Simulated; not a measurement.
In doubt: masses and optical values from hybrid runs of this build are listed as unsure (in some of the runs), which bears on the screening that GW takes from such a start.

Two G0W0 runs on SiO2 (P2_1).

The structure is monoclinic, space group P2_1 (No. 4). The conventional cell has a = 4.931 Å, b = 8.180 Å, c = 5.005 Å, α = 90.00°, β = 118.37°, γ = 90.00°. Si has 4 O at 1.60 to 1.61 Å nearest. Nearest to Si lie 4 O at 1.60 to 1.62 Å. Nearest to O lie 2 Si at 1.61 to 1.62 Å. Nearest to O lie 2 Si at 1.60 Å. O has 2 Si at 1.61 Å nearest. O has 2 Si at 1.61 Å nearest. Farther neighbours and most contacts between anions are not listed.

```cif
data_structure
_symmetry_space_group_name_H-M 'P 1'
_symmetry_Int_Tables_number 1
_cell_length_a 4.9308
_cell_length_b 8.1797
_cell_length_c 5.0051
_cell_angle_alpha 90.000
_cell_angle_beta 118.368
_cell_angle_gamma 90.000
_cell_volume 177.63
loop_
_atom_site_label
_atom_site_type_symbol
_atom_site_fract_x
_atom_site_fract_y
_atom_site_fract_z
_atom_site_occupancy
Si1 Si 0.58146 0.93778 0.34949 1
Si2 Si 0.74575 0.56366 0.30622 1
Si3 Si 0.41854 0.43778 0.65051 1
Si4 Si 0.25425 0.06366 0.69378 1
O5 O 0.45118 0.94627 0.59022 1
O6 O 0.65078 0.75069 0.30944 1
O7 O 0.10911 0.54542 0.53410 1
O8 O 0.67750 0.51129 0.96944 1
O9 O 0.54882 0.44627 0.40978 1
O10 O 0.34922 0.25069 0.69056 1
O11 O 0.89089 0.04542 0.46590 1
O12 O 0.32250 0.01129 0.03056 1
```

The cell and positions are those that the Materials Project relaxed with its own functionals (PBE, PBE+U or r2SCAN), kept fixed.

The first (start LDA, 4×2×4 mesh, 740 empty bands, screening to 150 eV, PAW set soft_1 files; 1 × NVIDIA H100 80GB HBM3 (shared by 6 runs) with 2 threads of AMD EPYC 7R13 (Zen 3), shared host) gave, on its mesh: starting gap 5.51 eV, G0W0 gap 8.67 eV, RPA ε∞ (mean) 2.18, 94 s.

Question: The second changes start from LDA to Hartree-Fock. What does it give?

It gave: starting gap 15.65 eV, G0W0 gap 11.43 eV, RPA ε∞ (mean) 1.54, 3.9 min. The G0W0 gap moves by +2.76 eV, +10.14 eV from the start and −7.38 eV from the correction. Σc changes by −1.70 eV at the valence top and +1.23 eV at the conduction bottom, and Σx − Vxc between them by −10.31 eV.

Limits: not at the basis limit; coarse k mesh.

[Paths, hosts, dates, memory and timing lines, banners, echoed tables and standing remarks are left out of the program output.]

[Logs are printed without paths, hosts, clocks, repeated set-up lines and the standing remarks that a program may print on its own settings, such as how far it seeks lower states.]

[Runs of the session that timed out or met a known fault of the program may be left out.]

[Cells called generated may have been cut or substituted from an entry of the Crystallography Open Database or the Materials Project.]

[Hosts, paths, dates, database ids (printed as entryN), source tags and the programs' standing remarks are cut or masked in the printed files.]
